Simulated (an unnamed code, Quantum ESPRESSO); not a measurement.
# AlN (Fm-3m): from the cell to the phonon bands, part 4 of 4

Wanted: phonon bands, density of states and zone-centre response of AlN (Fm-3m).

Quantum ESPRESSO 7.5; DFT LDA, scalar-relativistic, plane waves, GBRV ultrasoft pseudopotentials.

So far. Step 9 (Modes with the sum rule): The rule moves no optical mode by more than 0.1 cm⁻¹. Step 12 (Modes along a direction of q (1 0 0)): The field moves one mode, from 476 to 891 cm⁻¹; the others stay.

**14. The same in the unnamed code**

The same cell goes through another code, with its own cutoff. The potentials differ. Its k mesh is centred on Γ.

This step: DFT LDA, scalar-relativistic, plane waves, PseudoDojo norm-conserving pseudopotentials (unnamed code).

input.yaml

```yaml
crystal:
  lattice:
    - [-2.008779935, 0.0, 2.008779935]
    - [0.0, 2.008779935, 2.008779935]
    - [-2.008779935, 2.008779935, 0.0]
  atoms:
    - { symbol: Al, position: [0.5, 0.5, 0.5] }
    - { symbol: "N", position: [0.0, 0.0, 0.0] }
kpoints:
  mp_grid: { grid: [8, 8, 8] }
hamiltonian:
  xc: lda
  pseudopotentials: { kind: nc, accuracy: standard }
scf:
  occupations: { method: fixed }
output:
  eigenvalues: true
phonons:
  method: dfpt
  dielectric: true
  rigid_motions: translations
  qmesh: [4, 4, 4]
  temperatures: { t_max: 1000, t_step: 50 }
  qpath:
    path:
      - [[0.0, 0.0, 0.0], [0.0, 0.5, 0.5], [0.0, 0.625, 0.375]]
      - [[-0.375, 0.375, 0.0], [0.0, 0.0, 0.0], [0.0, 0.5, 0.0], [-0.25, 0.5, 0.25], [0.0, 0.5, 0.5]]
    npoints: 12
```

Run with:

```bash
dft run input.yaml --threads 2 --pin off --max-ram 4096MiB --backend cpu --events-out ev --progress --plain --runs-dir out
```

The program printed:

```text
Engine: dft, aarch64-unknown-linux-gnu
Pseudopotentials: kind: nc
Pseudopotential: Al, nc, valence charge 3, recommended cutoff 598.650497 eV (normal), Al.nc.paw (PseudoDojo's, or run here from an input of PseudoDojo's; its table is named by hamiltonian.pseudopotentials.accuracy)
Pseudopotential: N, nc, valence charge 5, recommended cutoff 1142.878222 eV (normal), N.nc.paw (PseudoDojo's, or run here from an input of PseudoDojo's; its table is named by hamiltonian.pseudopotentials.accuracy)
Functional definition: SPW92
  exchange = slater_x
  correlation = pw_c
Crystal: 2 atoms, lattice volume = 16.212 Å³
Basis set: ecut = 1142.878222 eV, 1411 PW (Γ), exchange–correlation on 64×64×64 points (8 copies of the dense FFT grid, shifted against one another)
Bands: 8, of which v1, the nominal top of the filled ones, is band 4 counted from 1 (3 counted from 0)
Symmetry: 48 space group operations
k-points: 59 of 512 (irreducible under 8 space group operations, time reversal used)
Non-local potential: Al, projectors of the file, l = 0: 2, l = 1: 2, l = 2: 2
Non-local potential: N, projectors of the file, l = 0: 2, l = 1: 2
Initial density: superposition of atomic densities (chi_scale 0.1, normalization cell, long waves kept (reshape's long-wave potential 0.00 eV rms))
Initial wavefunctions: pseudopotential atomic-orbital guess
Functional: x = slater, c = lda
SCF iter   1: F=—  HF=-350.434827 eV  |F-HF|=—  |Δ(HF+E_count)|=         —  Δρ=1.42e-1  dr2=3.52e0  ethr=3.10e-3  ⟨swp⟩=5.3  Hψ=3268  notcnv=0  defer=100
preconditioner: auto → none  [insulator: Δε(μ)=6.727 eV  Ē_g=17.828 eV  n_scr=0 (ndim 8)  ℏωp=26.1 eV  f_vac=0.000  ε∞_Penn≈3.1]
SCF iter   2: F=—  HF=-349.398987 eV  |F-HF|=—  |Δ(HF+E_count)|=    1.04e0  Δρ=6.19e-2  dr2=3.23e-1  ethr=3.10e-3  ⟨swp⟩=3.0  Hψ=1506  notcnv=0  defer=110
SCF iter   3: F=—  HF=-349.306112 eV  |F-HF|=—  |Δ(HF+E_count)|=   9.29e-2  Δρ=1.90e-2  dr2=2.71e-2  ethr=3.10e-3  ⟨swp⟩=2.4  Hψ=867  notcnv=0  defer=101
SCF iter   4: F=—  HF=-349.299072 eV  |F-HF|=—  |Δ(HF+E_count)|=   7.04e-3  Δρ=6.94e-4  dr2=2.01e-5  ethr=3.39e-4  ⟨swp⟩=2.0  Hψ=598  notcnv=0  defer=112
SCF iter   5: F=—  HF=-349.299088 eV  |F-HF|=—  |Δ(HF+E_count)|=   1.61e-5  Δρ=1.42e-4  dr2=1.39e-6  ethr=2.51e-7  ⟨swp⟩=2.0  Hψ=708  notcnv=0  defer=112
SCF iter   6: F=—  HF=-349.299088 eV  |F-HF|=—  |Δ(HF+E_count)|=   1.85e-7  Δρ=5.31e-6  dr2=3.14e-9  ethr=1.73e-8  ⟨swp⟩=2.2  Hψ=674  notcnv=0  defer=25
SCF iter   7: F=-349.299088 eV  HF=-349.299088 eV  |F-HF|=4.13e-11  |Δ(HF+E_count)|=  1.64e-10  Δρ=6.52e-7  dr2=6.27e-11  ethr=1.25e-12  ⟨swp⟩=9.4  Hψ=3429  notcnv=0
SCF 1 converged in 7 iterations: F = -349.299088 eV  dr2 = 6.27e-11
DFPT response loops at Γ: preconditioner auto → none (the input reference at scf.mixing.eps_inf says where Resta's filter doesn't serve); β = 0.50; Broyden in place of MSR1
── the response to a field inside a basis, on 8×8×8 k-points: an SCF that follows is theirs, and a resumed run solves both again ──
Bands: 5, of which v1, the nominal top of the filled ones, is band 4 counted from 1 (3 counted from 0)
k-points: 60 of 512 (irreducible under 12 space group operations)
Initial density: handed on by an earlier stage of this run
Initial wavefunctions: pseudopotential atomic-orbital guess (no wavefunctions were taken with the density)
Eigensolver: Dense (60 Hₖ)
SCF iter   1: F=—  HF=-349.298655 eV  |F-HF|=—  |Δ(HF+E_count)|=         —  Δρ=8.26e-5  dr2=4.99e-7  ethr=1.00e-1
preconditioner: auto → none  [insulator: Δε(μ)=4.939 eV  Ē_g=13.735 eV  n_scr=0 (ndim 8)  ℏωp=26.1 eV  f_vac=0.001  ε∞_Penn≈4.6]
SCF iter   2: F=-349.298655 eV  HF=-349.298655 eV  |F-HF|=2.68e-8  |Δ(HF+E_count)|=   3.41e-8  Δρ=3.79e-5  dr2=6.27e-8  ethr=6.23e-9
SCF 1 converged in 2 iterations: F = -349.298655 eV  dr2 = 6.27e-8
DFPT response loops at Γ: mixed as the last ones told, above
NSCF: frozen V_eff on 29 k-points
NSCF: frozen V_eff on 576 k-points
DFPT response loops at q = (0, 0, 0.25) (fractional): mixed as the last ones told, above
NSCF: frozen V_eff on 300 k-points
DFPT response loops at q = (0, 0, -0.5) (fractional): mixed as the last ones told, above
NSCF: frozen V_eff on 328 k-points
DFPT response loops at q = (0, 0.25, 0.25) (fractional): mixed as the last ones told, above
NSCF: frozen V_eff on 1024 k-points
DFPT response loops at q = (0, 0.25, -0.5) (fractional): mixed as the last ones told, above
NSCF: frozen V_eff on 576 k-points
DFPT response loops at q = (0, 0.25, -0.25) (fractional): mixed as the last ones told, above
NSCF: frozen V_eff on 190 k-points
DFPT response loops at q = (0, -0.5, -0.5) (fractional): mixed as the last ones told, above
NSCF: frozen V_eff on 328 k-points
DFPT response loops at q = (0.25, -0.5, -0.25) (fractional): mixed as the last ones told, above
SCF converged after 7 iterations
Free energy (F): -349.299088 eV
Harris-Foulkes:  -349.299088 eV  (|F-HF|=4.13e-11)
Internal energy: -349.299088 eV  (E = F + TS)
E sigma→0 (E₀):  -349.299088 eV
Fermi energy:    11.173323 eV
--- Per-component energies (eV) ---
  E_band       = 38.273818
  E_kinetic    = 228.247006
  E_local      = -161.090528  (includes V_loc(G=0)·N_el)
  E_nonlocal   = -21.139350
  E_hartree    = 60.154925
  E_xc         = -117.523940
  E_vxc        = -128.053053  (∫ρ·V_xc dr)
  E_ewald      = -337.947201
  E_smearing   = -0.000000  (= −TS)
  E_closure    = 0.000000  (closes the sum)
  Σ components = -349.299088   (vs F -349.299088, Δ=0.00e0)
--- Band table (eV; the first three rows and the last of 59) ---
  k-point 0: bands = ["-6.3922", "11.1733", "11.1733", "11.1733", "17.2259", "23.3381", "23.3381", "23.3381"]
  k-point 1: bands = ["-6.0638", "9.6930", "10.9818", "10.9818", "18.0286", "22.1842", "23.7649", "23.7649"]
  k-point 2: bands = ["-5.1253", "6.8201", "10.5664", "10.5664", "18.2549", "22.3834", "23.5122", "23.5122"]
  k-point 58: bands = ["-1.9276", "3.6399", "8.3163", "8.3163", "15.8397", "16.4044", "25.2785", "28.4237"]
--- Phonons (Γ-DFPT): 2 representative perturbations + reference, on 59 of 512 k-points (Σ response iterations 5) ---
  k mesh reduced under 8 symmetry operations, with k and −k counted as one. Each operation leaves every solved perturbation unchanged. A smaller set is not considered because the run solves the response to a homogeneous field
  ASR residual: 3.146e-4 → 0.000e0 eV/Å²; symmetrization residual: 3.046e-7 eV/Å²
  ASR residual per site (eV/Å²): 4.59e-5 3.15e-4
  Γ frequencies (cm⁻¹): 0.00 0.00 0.00 470.67 470.67 470.67
  ε∞ (high-frequency dielectric tensor):
        4.985193    -0.000000    -0.000000
       -0.000000     4.985193    -0.000000
       -0.000000    -0.000000     4.985193
  ε⁰ (static dielectric tensor: ions relaxed, cell fixed):
       17.790458     0.000000    -0.000000
        0.000000    17.790458     0.000000
       -0.000000     0.000000    17.790458
  ε⁰ − ε∞ (ionic part):
       12.805265     0.000000    -0.000000
        0.000000    12.805265     0.000000
       -0.000000     0.000000    12.805265
  softest optical mode at Γ: 470.67 cm⁻¹; the repairs (sum rule, projections) moved no ω² at Γ by more than (2.48 cm⁻¹)²
  Born effective charges Z* (e; rows j = field, columns β = displacement):
    site 0:
         2.93552   -0.00000   -0.00000
         0.00000    2.93552   -0.00000
        -0.00000    0.00000    2.93552
    site 1:
        -2.93552    0.00000    0.00000
        -0.00000   -2.93552    0.00000
         0.00000   -0.00000   -2.93552
  Z* charge neutrality: 5.351e-5 e pre-enforcement
  solved inside a basis spanned on kpoints, on 8×8×8 k-points, its susceptibility summed on 14×14×14: ε∞ is read to err by 1.2e-2, Z* by 9.2e-3 e (field_mesh: kpoints solves on kpoints); Z* is corrected for what the basis lacks
  optical modes at Γ without the LO–TO term, one row a degenerate level:
      ω (cm⁻¹)  modes    IR ((D/Å)²/amu)
        470.67      3            64.6850
  optical modes at Γ + LO–TO along q̂ = [1.0000, 0.0000, 0.0000]:
      ω (cm⁻¹)  modes    IR ((D/Å)²/amu)
        470.67      2            43.1233
        889.13      1            21.5617
  optical modes at Γ + LO–TO along q̂ = [0.0000, 1.0000, 0.0000]:
      ω (cm⁻¹)  modes    IR ((D/Å)²/amu)
        470.67      2            43.1233
        889.13      1            21.5617
  optical modes at Γ + LO–TO along q̂ = [0.0000, 0.0000, 1.0000]:
      ω (cm⁻¹)  modes    IR ((D/Å)²/amu)
        470.67      2            43.1233
        889.13      1            21.5617
--- Phonons (arbitrary-q DFPT): 8 irreducible q on the 4×4×4 mesh ---
  q = [0.0000, 0.0000, 0.0000] (star 1, of the zone-centre solve; hermiticity 8.11e-8, symmetrization 2.13e-15): 0.00 0.00 0.00 470.67 470.67 470.67
  q = [0.0000, 0.0000, 0.2500] (star 8, 2 solved perturbations on 288 of 512 k-point pairs; hermiticity 4.37e-8, symmetrization 2.97e-12): 217.37 217.37 431.42 469.71 469.71 855.22
  q = [0.0000, 0.0000, -0.5000] (star 4, 2 solved perturbations on 150 of 512 k-point pairs; hermiticity 1.20e-10, symmetrization 6.01e-11): 306.40 306.40 453.92 453.92 681.82 758.88
  q = [0.0000, 0.2500, 0.2500] (star 6, 4 solved perturbations in 528 linear systems a pass and spin channel, the states on 164 of 512 k-point pairs; hermiticity 5.56e-8, symmetrization 1.93e-10): 273.27 273.27 383.02 527.83 527.83 788.54
  q = [0.0000, 0.2500, -0.5000] (star 24, 4 solved perturbations in 1600 linear systems a pass and spin channel, the states on 512 of 512 k-point pairs; hermiticity 2.50e-8, symmetrization 7.00e-12): 320.29 368.54 512.97 526.75 608.09 735.34
  q = [0.0000, 0.2500, -0.2500] (star 12, 4 solved perturbations in 904 linear systems a pass and spin channel, the states on 288 of 512 k-point pairs; hermiticity 6.85e-8, symmetrization 1.76e-10): 288.96 376.16 475.25 505.10 611.67 762.70
  q = [0.0000, -0.5000, -0.5000] (star 3, 4 solved perturbations in 308 linear systems a pass and spin channel, the states on 95 of 512 k-point pairs; hermiticity 5.82e-8, symmetrization 1.76e-11): 332.99 332.99 472.01 575.35 575.35 729.35
  q = [0.2500, -0.5000, -0.2500] (star 6, 4 solved perturbations in 502 linear systems a pass and spin channel, the states on 164 of 512 k-point pairs; hermiticity 5.52e-8, symmetrization 1.14e-10): 393.21 422.45 422.45 603.30 670.13 670.13
  sum rule: each row above includes the acoustic sum rule's correction from the zone centre's row sums; it moved no ω² by more than (2.47 cm⁻¹)²
  mesh force constants: q→R imaginary residual 1.66e-18; ASR residual 3.146e-4 → 0.000e0 eV/Å²; symmetrization residual 1.421e-14 eV/Å²
  interpolated dispersion: 75 rows × 6 modes
  density of states and harmonic sums: on the 28×28×28 q-mesh, interpolated from the force constants of a 4×4×4 supercell (with the dipole–dipole term)
  largest difference from the sums on the solved wave vectors: F 6.23e-3 eV, S 1.04e-5 and C_V 3.91e-6 eV/K
  zero-point energy: 0.184097 eV/cell   skipped modes (ω ≤ 0): 3   left out of the sums: 2.28e-5 of the cell's modes: C_V's classical limit lies that fraction below 3 k_B per atom; for a crystal, a wire or a layer, F and S can be off by more, and a phonons.interpolated_qmesh denser along its periods is the remedy for the sampling
```

Wall time 67 s (2 threads of Arm Neoverse V2, shared host); peak memory 0.82 GiB.

Numbers from this step:

* gap on the k-mesh: 4.666 eV
* sum-rule residual before enforcement: 3.15e-4 eV/Å²
* miss of the charge sum rule: 5.35e-5 e
* estimated error of the dielectric tensor: 0.01226
* estimated error of the Born charges: 0.009231 e
* lowest frequency on the path: 0 cm⁻¹
* mean frequency: 495 cm⁻¹
* Debye temperature (second moment): 968 K
* logarithmic mean frequency: 466.1 cm⁻¹
* highest optical zone-centre mode (no LO-TO term): 470.7 cm⁻¹
* lowest optical zone-centre mode: 470.7 cm⁻¹
* mean high-frequency dielectric constant: 4.985
* largest Born charge in size (third of the trace): 2.936 e
* mean static dielectric constant: 17.79

Transverse modes. Lines of the infrared spectrum (strongest = 100):

```tsv
position (cm⁻¹)	label	IR intensity ((D/Å)²/amu), degenerate modes summed, relative
471	T1u	100
```

**15. The two compared: QE GBRV and the unnamed code, PseudoDojo**

Numbers from this step:

```yaml
root_mean_square_difference: 3.67 cm⁻¹
largest_difference: 7.24 cm⁻¹
root_mean_square_difference_on_the_path: 3.3 cm⁻¹
largest_difference_on_the_path: 7.5 cm⁻¹
```

The 12 of 45 modes that differ most. Frequencies side by side:

```tsv
q (reciprocal lattice)	mode	QE GBRV (cm⁻¹)	unnamed code, PseudoDojo (cm⁻¹)
0 0 0	4	476.5	470.7
0 0 0	5	476.5	470.7
0 0 0	6	476.5	470.7
0 0 0.25	4	475	469.7
0 0 0.25	5	475	469.7
0 0 -0.5	3	458.4	453.9
0 0.25 0.25	3	390.3	383
0 0.25 0.25	4	532.9	527.8
0 0.25 0.25	5	532.9	527.8
0 0.25 -0.5	3	518.9	513
0 0.25 -0.25	1	293.6	289
0 0.25 -0.25	4	510.5	505.1
```

The two runs side by side. Further quantities:

```tsv
quantity	QE GBRV	unnamed code, PseudoDojo
mean ε∞	5.109	4.985
largest Born charge in size (e; the first before, the second after the charge sum rule)	2.973	2.935
```

At the solved wavevectors the largest difference (acoustic modes at Γ apart) is 0.8 % of the highest mode; ε∞ differs by 2.5 %.

**16. What came out**

| Quantity | Value |
| --- | --- |
| space group after relaxation | Fm-3m |
| volume per atom | 8.11 Å³ |
| gap on the k-mesh | 4.57 eV |
| highest optical zone-centre mode (no LO-TO term) | 476.5 cm⁻¹ |
| highest mode moved by the LO-TO term | 891.1 cm⁻¹ |
| mean high-frequency dielectric constant | 5.11 |
| largest Born charge in size (third of the trace) | 2.97 e |
| mean static dielectric constant | 17.9 |
| q mesh | 4×4×4 |
| lowest mode on the q mesh (acoustic ones at the zone centre apart) | 219.5 cm⁻¹ |
| zero-point energy per atom | 92.6 meV |
| heat capacity at 300 K | 15.9 J/(mol atoms K) |
| vibrational entropy at 300 K | 10.1 J/(mol atoms K) |
| imaginary modes on the q mesh | none |
| largest difference from the unnamed code, PseudoDojo | 7.24 cm⁻¹ |

**Reading.** AlN (Fm-3m) is dynamically stable on the 4×4×4 mesh; its spectrum reaches 891 cm⁻¹. At the LDA level the optical modes of AlN (Fm-3m) at the zone centre (no LO-TO term) lie at 477 cm⁻¹. Along the directions run, the highest mode that the macroscopic field moves lies at 891 cm⁻¹. Lattice motion raises the mean dielectric constant from 5.109 to 17.87. The Born charge of Al is 2.960 e against a formal charge of +3, close to the ionic value. The Lyddane-Sachs-Teller relation holds: (ωLO/ωTO)² is 3.50 and ε₀/ε∞ is 3.50. QE GBRV and the unnamed code, PseudoDojo differ by 3.7 cm⁻¹ in the root mean square and by 7.2 cm⁻¹ at most, 0.8 % of the highest mode compared (acoustic modes at Γ left out; ph.x's values are those before the sum rule); the two use different potentials, and the cell was not relaxed for the second set. These are harmonic frequencies at zero temperature: anharmonic shifts and linewidths and thermal expansion are left out. The LDA runs differ in the fit of the correlation energy, Perdew-Zunger in some and Perdew-Wang in others. The structure comes from a database and need not be the phase that is stable at ambient conditions.

[Host names and launcher messages were left out of these logs when they were recorded.]

[Logs are printed without paths, hosts, clocks, repeated set-up lines and the standing remarks that a program may print on its own settings, such as how far it seeks lower states.]

[Hosts, paths, dates, database ids (printed as entryN), source tags and the programs' standing remarks are cut or masked in the printed files.]
